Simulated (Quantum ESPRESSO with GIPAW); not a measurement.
**27Al and 17O NMR of Al2O3, calculated**

Wanted: NMR shieldings for each site of Al2O3.

Program: Quantum ESPRESSO with GIPAW 8.0dev (patched build). Level of theory: DFT, PBEsol, plane-wave PAW (pslibrary 1.0.0 recipes), scalar-relativistic, GIPAW; a patched development version of the program. Results are calculated unless marked as measured.

### 1. Set-up

Symmetry: R-3, No. 148, trigonal system. Conventional cell: a = 4.798 Å, b = 4.798 Å, c = 13.388 Å, α = 90.00°, β = 90.00°, γ = 120.00°. Al has 6 O at 1.83 to 2.01 Å nearest. Nearest to Al lie 6 O at 1.91 Å. O has 4 Al at 1.83 to 2.01 Å nearest. Farther neighbours and most contacts between anions are not listed.

The cell is a computed entry of the Materials Project; it need not be the form that is stable at ambient conditions.

This structure had its atoms relaxed beforehand (DFT, PBEsol, plane-wave PAW (pslibrary 1.0.0 recipes), Quantum ESPRESSO with GIPAW), starting from the database entry, since shieldings follow bond lengths closely.

### 2. Ground state

First the ground state. The response equations take the occupied wavefunctions as exact, so conv_thr is set much tighter than for an energy. No empty states are asked for: the response is solved without them. The mesh has a spacing of 0.40 Å⁻¹ at most. The PAW files were made with ld1.x from the pslibrary 1.0.0 recipes, with GIPAW reconstruction switched on.

The input, scf.in:

```
&control
  calculation = 'scf'
  prefix = 'x'
  outdir = './tmp/'
  pseudo_dir = './'
/
&system
  ibrav = 0
  nat = 10
  ntyp = 2
  ecutwfc = 55
  ecutrho = 330
  nbnd = 24
/
&electrons
  conv_thr = 1.0d-10
  mixing_beta = 0.7
  electron_maxstep = 100
/
ATOMIC_SPECIES
  Al 26.982 Al.pbesol-n-kjpaw_psl.1.0.0-gipaw.UPF
  O 15.999 O.pbesol-n-kjpaw_psl.1.0.0-gipaw.UPF
CELL_PARAMETERS angstrom
  2.39880001 1.38494783 4.46270870
  -2.39880001 1.38494783 4.46270870
  0.00000000 -2.76989567 4.46270870
ATOMIC_POSITIONS crystal
  Al 0.69342130 0.69342130 0.69342130
  Al 0.30657870 0.30657870 0.30657870
  Al 0.50000000 0.50000000 0.50000000
  Al 0.00000000 -0.00000000 0.00000000
  O 0.10864119 0.39551865 0.72161149
  O 0.27838851 0.89135881 0.60448135
  O 0.60448135 0.27838851 0.89135881
  O 0.39551865 0.72161149 0.10864119
  O 0.72161149 0.10864119 0.39551865
  O 0.89135881 0.60448135 0.27838851
K_POINTS automatic
  4 4 4 0 0 0
```

Run with:

```sh
$ mpirun -np 4 pw.x -nk 4 -in scf.in > scf.out
```

The log of the run:

```text
using ibrav=0 with symmetry is DISCOURAGED, use correct ibrav instead

     bravais-lattice index     =            0
     lattice parameter (alat)  =       9.9257  a.u.
     unit-cell volume          =     600.3076 (a.u.)^3
     number of atoms/cell      =           10
     number of atomic types    =            2
     number of electrons       =        48.00
     number of Kohn-Sham states=           24
     kinetic-energy cutoff     =      55.0000  Ry
     charge density cutoff     =     330.0000  Ry
     scf convergence threshold =      1.0E-10
     mixing beta               =       0.7000
     number of iterations used =            8  plain     mixing
     Exchange-correlation= SLA-PW-PSX-PSC
                           (   1   4  10   8   0   0   0)
[...]
Al                3.00    26.98200     Al( 1.00)
     O                 6.00    15.99900     O ( 1.00)

      6 Sym. Ops., with inversion, found
[...]
number of k points=    14
[...]
Dense  grid:    60787 G-vectors     FFT dimensions: (  60,  60,  60)

     Smooth grid:    33243 G-vectors     FFT dimensions: (  48,  48,  48)

     Check: negative core charge=   -0.000002

     Initial potential from superposition of free atoms

     starting charge      47.9912, renormalised to      48.0000
     Starting wfcs are   40 randomized atomic wfcs

     Self-consistent Calculation

     iteration #  1     ecut=    55.00 Ry     beta= 0.70
     Davidson diagonalization with overlap
     ethr =  1.00E-02,  avg # of iterations =  1.0

     total energy              =    -400.77560420 Ry
     estimated scf accuracy    <       2.36917217 Ry

     iteration #  2     ecut=    55.00 Ry     beta= 0.70
     Davidson diagonalization with overlap
     ethr =  4.94E-03,  avg # of iterations =  4.0

     total energy              =    -402.27021679 Ry
     estimated scf accuracy    <       0.65559067 Ry

     iteration #  3     ecut=    55.00 Ry     beta= 0.70
     Davidson diagonalization with overlap
     ethr =  1.37E-03,  avg # of iterations =  3.1

     total energy              =    -402.23950728 Ry
     estimated scf accuracy    <       0.24110202 Ry

[...]
c_bands:  1 eigenvalues not converged
     c_bands:  1 eigenvalues not converged
     c_bands: 1 eigenvalues not converged on the other pools
[...]
total energy              =    -402.37917947 Ry
[...]
iteration # 17     ecut=    55.00 Ry     beta= 0.70
     Davidson diagonalization with overlap
     ethr =  2.15E-10,  avg # of iterations =  3.9

     total energy              =    -402.37917949 Ry
     estimated scf accuracy    <          7.6E-09 Ry

     iteration # 18     ecut=    55.00 Ry     beta= 0.70
     Davidson diagonalization with overlap
     ethr =  1.59E-11,  avg # of iterations =  7.1

     End of self-consistent calculation
     [one-electron energies left out]

!    total energy              =    -402.37917950 Ry
     total all-electron energy =     -2840.263877 Ry
     estimated scf accuracy    <          2.4E-11 Ry

     The total energy is the sum of the following terms:
     one-electron contribution =     -45.54401128 Ry
     hartree contribution      =      58.12464897 Ry
     xc contribution           =     -56.00282847 Ry
     ewald contribution        =    -169.16601601 Ry
     one-center paw contrib.   =    -189.79097271 Ry

     convergence has been achieved in  18 iterations
[...]
JOB DONE.
```

It took 41 s on 4 MPI ranks of Arm Neoverse V2, shared host; peak memory 0.63 GiB; 2.7 min of CPU time.

It converged in 18 cycles to an estimated accuracy of 2e-11 Ry, on 14 irreducible k-points.

### 3. Magnetic response

A uniform field breaks periodicity, so gipaw.x applies it as a wave of small q and takes the limit. It solves for the first-order states, builds the induced current and gets the field at each nucleus by Biot–Savart; the PAW spheres add what the smooth waves miss near the nuclei. pawproj makes the reconstruction use the PAW data sets' own projectors.

The input, nmr.in:

```
&inputgipaw
  job = 'nmr'
  prefix = 'x'
  tmp_dir = './tmp/'
  restart_mode = 'from_scratch'
  verbosity = 'low'
  q_gipaw = 0.01
  spline_ps = .true.
  conv_threshold = 1.0d-11
  use_nmr_macroscopic_shape = .false.
  pawproj(1) = .true.
  pawproj(2) = .true.
/
```

Run with:

```sh
$ mpirun -np 4 gipaw.x -in nmr.in > nmr.out
```

The log of the run:

```text
[banner, memory and clock lines left out]
[a note of our patched build left out]

     Parallelizing q-star over 1 images

     IMPORTANT: XC functional enforced from input :
     Exchange-correlation= PBESOL
                           (   1   4  10   8   0   0   0)
     Any further DFT definition will be discarded
     Please, verify this is what you really want

     Check: negative core charge=   -0.000002
[...]
WARNING: some symmetry operations do not permute x, y and z, so the susceptibility and the shape term are
     wrong: all shieldings move alike (in wurtzite BN nosym gave 13 and 6 ppm more at 3 and 6 points an axis).
     Run pw.x with nosym, and raise the mesh until the susceptibility stays

     alpha_pv=     38.3467 eV

     spline_ps is .false., expect some extrapolation errors

     q-space interpolation up to    66.00 Rydberg

     GIPAW job: nmr
     NMR macroscopic correction: no
[...]
Computing the magnetic susceptibility     isolve=0    ethr=  0.1000E-10
     Starting from scratch
     k-point #    1 of    14      pool #  1    cpu time:       0.8
[...]
End of magnetic susceptibility calculation

     f-sum rule (1st term):
           -45.0937         -0.0002         -0.0000
             0.0002        -45.0937         -0.0000
             0.0000         -0.0000        -45.0785

     f-sum rule (2nd term):
            -0.9905          0.0002          0.0000
            -0.0002         -0.9905         -0.0000
            -0.0000         -0.0000         -1.0025

     f-sum rule (should be   -46.0766):
           -46.0842         -0.0000          0.0000
             0.0000        -46.0842         -0.0000
             0.0000         -0.0000        -46.0810

[... susceptibilities left out ...]
     Contributions to the NMR chemical shifts: -------------------------------

     Macroscopic shape contribution in ppm:                    0.00
             0.0000          0.0000          0.0000
             0.0000          0.0000          0.0000
             0.0000          0.0000          0.0000

     Core contribution in ppm:

     Atom  1  Al  pos: ( -0.000000 -0.000000  1.767487)  core sigma:         765.91
     Atom  2  Al  pos: (  0.000000 -0.000000  0.781450)  core sigma:         765.91
     Atom  3  Al  pos: (  0.000000 -0.000000  1.274468)  core sigma:         765.91
     Atom  4  Al  pos: (  0.000000  0.000000  0.000000)  core sigma:         765.91
     Atom  5  O   pos: ( -0.131018 -0.247610  1.041471)  core sigma:         270.50
     Atom  6  O   pos: ( -0.279945 -0.010340  1.507465)  core sigma:         270.50
     Atom  7  O   pos: (  0.148927 -0.237269  1.507465)  core sigma:         270.50
     Atom  8  O   pos: ( -0.148927  0.237269  1.041471)  core sigma:         270.50
     Atom  9  O   pos: (  0.279945  0.010340  1.041471)  core sigma:         270.50
     Atom 10  O   pos: (  0.131018  0.247610  1.507465)  core sigma:         270.50

     Bare contribution in ppm:

     Atom  1  Al  pos: ( -0.000000 -0.000000  1.767487)  bare sigma:         -20.22
[...]
Atom  2  Al  pos: (  0.000000 -0.000000  0.781450)  bare sigma:         -20.22
[...]
Atom  3  Al  pos: (  0.000000 -0.000000  1.274468)  bare sigma:         -19.77
[...]
Atom  4  Al  pos: (  0.000000  0.000000  0.000000)  bare sigma:         -20.21
[...]
Atom  5  O   pos: ( -0.131018 -0.247610  1.041471)  bare sigma:          42.52
[...]
Atom  6  O   pos: ( -0.279945 -0.010340  1.507465)  bare sigma:          42.52
[...]
Atom  7  O   pos: (  0.148927 -0.237269  1.507465)  bare sigma:          42.52
[...]
Atom  8  O   pos: ( -0.148927  0.237269  1.041471)  bare sigma:          42.52
[...]
Atom  9  O   pos: (  0.279945  0.010340  1.041471)  bare sigma:          42.52
[...]
Atom 10  O   pos: (  0.131018  0.247610  1.507465)  bare sigma:          42.52
[...]
Diamagnetic contribution in ppm:

     Atom  1  Al  pos: ( -0.000000 -0.000000  1.767487)  dia sigma:           2.31
[...]
Atom  2  Al  pos: (  0.000000 -0.000000  0.781450)  dia sigma:           2.31
[...]
Atom  3  Al  pos: (  0.000000 -0.000000  1.274468)  dia sigma:           2.12
[...]
Atom  4  Al  pos: (  0.000000  0.000000  0.000000)  dia sigma:           2.21
[...]
Atom  5  O   pos: ( -0.131018 -0.247610  1.041471)  dia sigma:          18.11
[...]
Atom  6  O   pos: ( -0.279945 -0.010340  1.507465)  dia sigma:          18.11
[...]
Atom  7  O   pos: (  0.148927 -0.237269  1.507465)  dia sigma:          18.11
[...]
Atom  8  O   pos: ( -0.148927  0.237269  1.041471)  dia sigma:          18.11
[...]
Atom  9  O   pos: (  0.279945  0.010340  1.041471)  dia sigma:          18.11
[...]
Atom 10  O   pos: (  0.131018  0.247610  1.507465)  dia sigma:          18.11
[...]
Paramagnetic contribution in ppm:

     Atom  1  Al  pos: ( -0.000000 -0.000000  1.767487)  para sigma:        -224.90
[...]
Atom  2  Al  pos: (  0.000000 -0.000000  0.781450)  para sigma:        -224.90
[...]
Atom  3  Al  pos: (  0.000000 -0.000000  1.274468)  para sigma:        -207.60
[...]
Atom  4  Al  pos: (  0.000000  0.000000  0.000000)  para sigma:        -212.37
[...]
Atom  5  O   pos: ( -0.131018 -0.247610  1.041471)  para sigma:          31.49
[...]
Atom  6  O   pos: ( -0.279945 -0.010340  1.507465)  para sigma:          31.49
[...]
Atom  7  O   pos: (  0.148927 -0.237269  1.507465)  para sigma:          31.49
[...]
Atom  8  O   pos: ( -0.148927  0.237269  1.041471)  para sigma:          31.49
[...]
Atom  9  O   pos: (  0.279945  0.010340  1.041471)  para sigma:          31.49
[...]
Atom 10  O   pos: (  0.131018  0.247610  1.507465)  para sigma:          31.49
[...]
Paramagnetic US occ-occ contribution in ppm:

     Atom  1  Al  pos: ( -0.000000 -0.000000  1.767487)  para_oo sigma:          -0.80
[...]
Atom  2  Al  pos: (  0.000000 -0.000000  0.781450)  para_oo sigma:          -0.80
[...]
Atom  3  Al  pos: (  0.000000 -0.000000  1.274468)  para_oo sigma:          -0.88
[...]
Atom  4  Al  pos: (  0.000000  0.000000  0.000000)  para_oo sigma:          -0.79
[...]
Atom  5  O   pos: ( -0.131018 -0.247610  1.041471)  para_oo sigma:          -0.75
[...]
Atom  6  O   pos: ( -0.279945 -0.010340  1.507465)  para_oo sigma:          -0.75
[...]
Atom  7  O   pos: (  0.148927 -0.237269  1.507465)  para_oo sigma:          -0.75
[...]
Atom  8  O   pos: ( -0.148927  0.237269  1.041471)  para_oo sigma:          -0.75
[...]
Atom  9  O   pos: (  0.279945  0.010340  1.041471)  para_oo sigma:          -0.75
[...]
Atom 10  O   pos: (  0.131018  0.247610  1.507465)  para_oo sigma:          -0.75
[...]
Paramagnetic US L_R Q_R contribution in ppm:

     Atom  1  Al  pos: ( -0.000000 -0.000000  1.767487)  para_lq sigma:           0.15
[...]
Atom  2  Al  pos: (  0.000000 -0.000000  0.781450)  para_lq sigma:           0.15
[...]
Atom  3  Al  pos: (  0.000000 -0.000000  1.274468)  para_lq sigma:           0.06
[...]
Atom  4  Al  pos: (  0.000000  0.000000  0.000000)  para_lq sigma:           0.08
[...]
Atom  5  O   pos: ( -0.131018 -0.247610  1.041471)  para_lq sigma:        -204.07
[...]
Atom  6  O   pos: ( -0.279945 -0.010340  1.507465)  para_lq sigma:        -204.07
[...]
Atom  7  O   pos: (  0.148927 -0.237269  1.507465)  para_lq sigma:        -204.07
[...]
Atom  8  O   pos: ( -0.148927  0.237269  1.041471)  para_lq sigma:        -204.07
[...]
Atom  9  O   pos: (  0.279945  0.010340  1.041471)  para_lq sigma:        -204.07
[...]
Atom 10  O   pos: (  0.131018  0.247610  1.507465)  para_lq sigma:        -204.07
[...]
Total NMR chemical shifts in ppm: ---------------------------------------
     (adopting the Simpson convention for anisotropy and asymmetry)-----------

     Atom  1  Al  pos: ( -0.000000 -0.000000  1.767487)  Total sigma:         522.45
           532.4495         -1.0477          0.0000
             1.0477        532.4495         -0.0000
             0.0000         -0.0000        502.4588

     Al      1    anisotropy:    -29.99    eta:    0.0000
[...]
Atom  2  Al  pos: (  0.000000 -0.000000  0.781450)  Total sigma:         522.45
[... its tensor is left out ...]
     Atom  3  Al  pos: (  0.000000 -0.000000  1.274468)  Total sigma:         539.84
           535.7343         -0.5965         -0.0000
             0.5965        535.7343         -0.0000
            -0.0000         -0.0000        548.0600

     Al      3    anisotropy:     12.33    eta:    0.0000
[...]
Atom  4  Al  pos: (  0.000000  0.000000  0.000000)  Total sigma:         534.82
           537.2236          2.2385          0.0000
            -2.2385        537.2236         -0.0000
             0.0000         -0.0000        530.0024

     Al      4    anisotropy:     -7.22    eta:    0.0000
[...]
Atom  5  O   pos: ( -0.131018 -0.247610  1.041471)  Total sigma:         157.80
           161.6864          6.4255          2.0825
             5.5775        155.3285         -2.3351
            -3.8435         -4.8281        156.3982

     O       5    anisotropy:     12.35    eta:    0.7823
[...]
Atom  6  O   pos: ( -0.279945 -0.010340  1.507465)  Total sigma:         157.80
[... its tensor is left out ...]
     Atom  7  O   pos: (  0.148927 -0.237269  1.507465)  Total sigma:         157.80
[... its tensor is left out ...]
     Atom  8  O   pos: ( -0.148927  0.237269  1.041471)  Total sigma:         157.80
[... its tensor is left out ...]
     Atom  9  O   pos: (  0.279945  0.010340  1.041471)  Total sigma:         157.80
[... its tensor is left out ...]
     Atom 10  O   pos: (  0.131018  0.247610  1.507465)  Total sigma:         157.80
[... its tensor is left out ...]
```

The job ended after 4 min (4 MPI ranks; peak memory 0.37 GiB; 16 min of CPU time).

The f-sum rule is met to 0.0076 of 46.1 (0.02 %). Converged shieldings require that this miss be small, but a small miss does not prove them. gipaw.x warns that with these symmetry operations the susceptibility and the shape term are unreliable; the other terms are not touched.

From the symmetric part of each tensor, with principal values σ11 ≤ σ22 ≤ σ33: σ_iso is their mean, the span is σ33 − σ11 and the skew 3(σ_iso − σ22)/span. (gipaw.x prints an anisotropy in another convention.)

```tsv
site	atom no.	atoms in cell	σ_iso (ppm)	span (ppm)	skew
Al(1)	1	2	522.5	30.0	-1.00
Al(2)	3	1	539.8	12.3	1.00
Al(3)	4	1	534.8	7.2	-1.00
O	5	6	157.8	15.6	0.17
```

The macroscopic shape term is switched off. For a spherical sample the valence susceptibility of this run would add about 10 ppm to every site, a rough estimate, since the susceptibility converges slowly and lacks part of the PAW terms, above all in hexagonal and trigonal cells. Differences within the crystal don't depend on it, but shieldings of different compounds can't be compared to better than a few ppm without it.

An axis of order three or more runs through Al(1), Al(2) and Al(3), so two principal values coincide and the skew is ±1. In this run the largest span is that of Al(1) (site symmetry 3), with principal values 502.5, 532.4 and 532.4 ppm.

27Al and 17O also have a quadrupolar coupling here. It is not given: on PAW files the efg job of this gipaw.x leaves out the augmentation charge of neighbouring atoms and can miss by tens of per cent.

### 4. Sites, surroundings and shifts

Covalently bonded atoms count as neighbours within 1.18 times the sum of their radii. Otherwise a cation's neighbours lie within 1.2 times its shortest bond (1.3 for large cations, each anion's radius taken off where they differ), and an anion's are the cations that count it.

```tsv
site	atom no.	atoms in cell	surroundings	bonds (Å)	σ_iso (ppm)
Al(1)	1	2	AlO6	1.83 to 2.01	522.5
Al(2)	3	1	AlO6	1.914	539.8
Al(3)	4	1	AlO6	1.910	534.8
O	5	6	bound to Al4	1.83 to 2.01	157.8
```

The 3 Al sites spread over 17.4 ppm in shielding, from Al(1) (least shielded) to Al(2).

### 5. Other settings and structures

Each row names what was changed: the structure as given shows what the relaxation did; another mesh tests the sampling of the zone; another functional shows how far the paramagnetic term hangs on the exchange-correlation form; another cutoff tests the basis.

Changes of σ_iso (ppm) against the run above (PBEsol, cutoffs 55 and 330 Ry, mesh 4×4×4, 19 min). Times are CPU times of pw.x and gipaw.x together, on 4 MPI ranks of Arm Neoverse V2, shared host; on a shared host they are rough.

```tsv
run	CPU time	f-sum miss	Al(1)	Al(2)	Al(3)	O
structure as given	18 min	0.0072	+0.2	+0.1	+0.2	+0.8
mesh 5×5×5	31 min	0.0029	+0.1	+0.1	+0.1	+0.8
PBE	20 min	0.0069	+3.0	+3.2	+2.9	+7.4
cutoffs 45 and 330 Ry	18 min	0.0083	+0.0	+0.0	+0.0	-0.4
```

The largest move is +7.4 ppm, on O, from PBE.

### 6. Summary of results

- 27Al shielding without shape term: 522.5, 534.8, 539.8 ppm
- 17O shielding without shape term: 157.8 ppm

**Reading.** 27Al has 3 sites, in the ratio 2:1:1: Al(1) (AlO6) at a shielding of 522.5, Al(3) (AlO6) at a shielding of 534.8 and Al(2) (AlO6) at a shielding of 539.8 ppm, shape term left out. A shift needs a reference, δ = σ_ref − σ, fixed on measured compounds; for 27Al of this kind at this level too few were at hand, or they scattered too widely about a line, so none is given. Going to mesh 5×5×5 changes no isotropic shielding by more than 0.78 ppm, so the main run is converged in that respect. A higher cutoff was not carried through on these files. The largest change with the functional is 7.4 ppm in absolute shielding; part of that drops out once each functional has its own reference line. This build of gipaw.x prints that it is not audited and that its numbers are no references by themselves. It also reports spline_ps as false although the input sets it; why was not traced. pw.x warned of eigenvalues not converged in some cycles of 1 ground-state run, which then met the threshold.

[Banner, clock, file and message-heading lines were taken out of the pw.x and gipaw.x logs.]

[Logs are printed without paths, hosts, clocks, repeated set-up lines and the standing remarks that a program may print on its own settings, such as how far it seeks lower states.]

[Hosts, paths, dates, database ids (printed as entryN), source tags and the programs' standing remarks are cut or masked in the printed files.]

[Where no reference line passes its bar on scatter, no shift is given, so a measured shift of this compound may stand uncompared.]
